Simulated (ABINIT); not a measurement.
**GdPd3 (Pm-3m): zone-centre phonons**

Symmetry: Pm-3m, No. 221, cubic system. Conventional cell: a = 4.142 Å, b = 4.142 Å, c = 4.142 Å, α = 90.00°, β = 90.00°, γ = 90.00°. Nearest to Gd lie 12 Pd at 2.93 Å. Pd has 4 Gd at 2.93 Å and 8 Pd at 2.93 Å nearest. Farther neighbours are not listed.

```
Gd Pd
1.0
     4.14188    0.00000    0.00000
     0.00000    4.14188    0.00000
     0.00000    0.00000    4.14188
Gd Pd
1 3
Direct
  0.00000 0.00000 0.00000
  0.00000 0.50000 0.50000
  0.50000 0.00000 0.50000
  0.50000 0.50000 0.00000
```

* method: DFT PBE, scalar-relativistic, plane waves, PseudoDojo norm-conserving, 4f in core pseudopotentials
* program: ABINIT 10.8.3
* settings of one run: cutoff 37 Ha, 6×6×6 k-mesh, nonlocal form spherical harmonics, Gaussian occupations, smearing width 0.01 Ha, q point (0, 0, 0), tolvrs 1.00e-10
* notes: The database entry behind the starting cell differs from later determinations by our own check (about 0.3 % short). In doubt: a PseudoDojo file used here is known to give poor structures and forces, which bears on pressures, cells, forces and phonons. The files freeze the 4f shell of Gd into the core, so its moment is left out. These are harmonic frequencies at zero temperature: anharmonic shifts and linewidths and thermal expansion are left out. Spin-orbit coupling is left out, which can matter for the heavy elements here. In a metal the frequencies hang on the k mesh and the smearing, most of all near Kohn anomalies. The runs are without spin polarisation, although the cell has an odd electron count or an open d or f shell, so a magnetic state was not tested. The 4f electrons are frozen in the core as for a trivalent ion, so their moments and any magnetic order are left out.
* space group after relaxation: Pm-3m
* highest optical zone-centre mode (no LO-TO term): 160.8 cm⁻¹
* lowest optical zone-centre mode: 103.7 cm⁻¹
* imaginary optical modes at the zone centre (no q mesh in this session): none

At the PBE level the optical modes of GdPd3 (Pm-3m) at the zone centre run from 104 to 161 cm⁻¹. The base run prints -0.59 GPa, mostly the error of a finite basis; the relaxation, with a smoothed and higher cutoff, had brought the cell to rest.

Measured cost of this study's runs, whether or not they are used above (ABINIT, PBE, GdPd3, 4 atoms), on shared hosts:

| run | k-mesh | cutoff | hardware | runs | wall time |
| --- | --- | --- | --- | --- | --- |
| single point | 4×4×4 | 37 Ha | 10 MPI ranks of Arm Neoverse V2 | 1 | 16 s |
| relax cell and atoms | 6×6×6 | 46 Ha | 16 MPI ranks of Arm Neoverse V2 | 1 | 3.5 min |
| single point | 6×6×6 | 37 Ha | 16 MPI ranks of Arm Neoverse V2 | 1 | 40 s |
| zone-centre linear response | 6×6×6 | 37 Ha | 16 MPI ranks of Arm Neoverse V2 | 1 | 2.4 min |
| zone-centre analysis | 6×6×6 | 37 Ha | 1 thread of Arm Neoverse V2 | 2 | 0.51 to 0.53 s each |

Each time is that of one step. Some steps read the files of earlier runs, which need not all be listed here.

[Host names and launcher messages were left out of these logs when they were recorded.]

[Logs are printed without paths, hosts, clocks, repeated set-up lines and the standing remarks that a program may print on its own settings, such as how far it seeks lower states.]

[Hosts, paths, dates, database ids (printed as entryN), source tags and the programs' standing remarks are cut or masked in the printed files.]
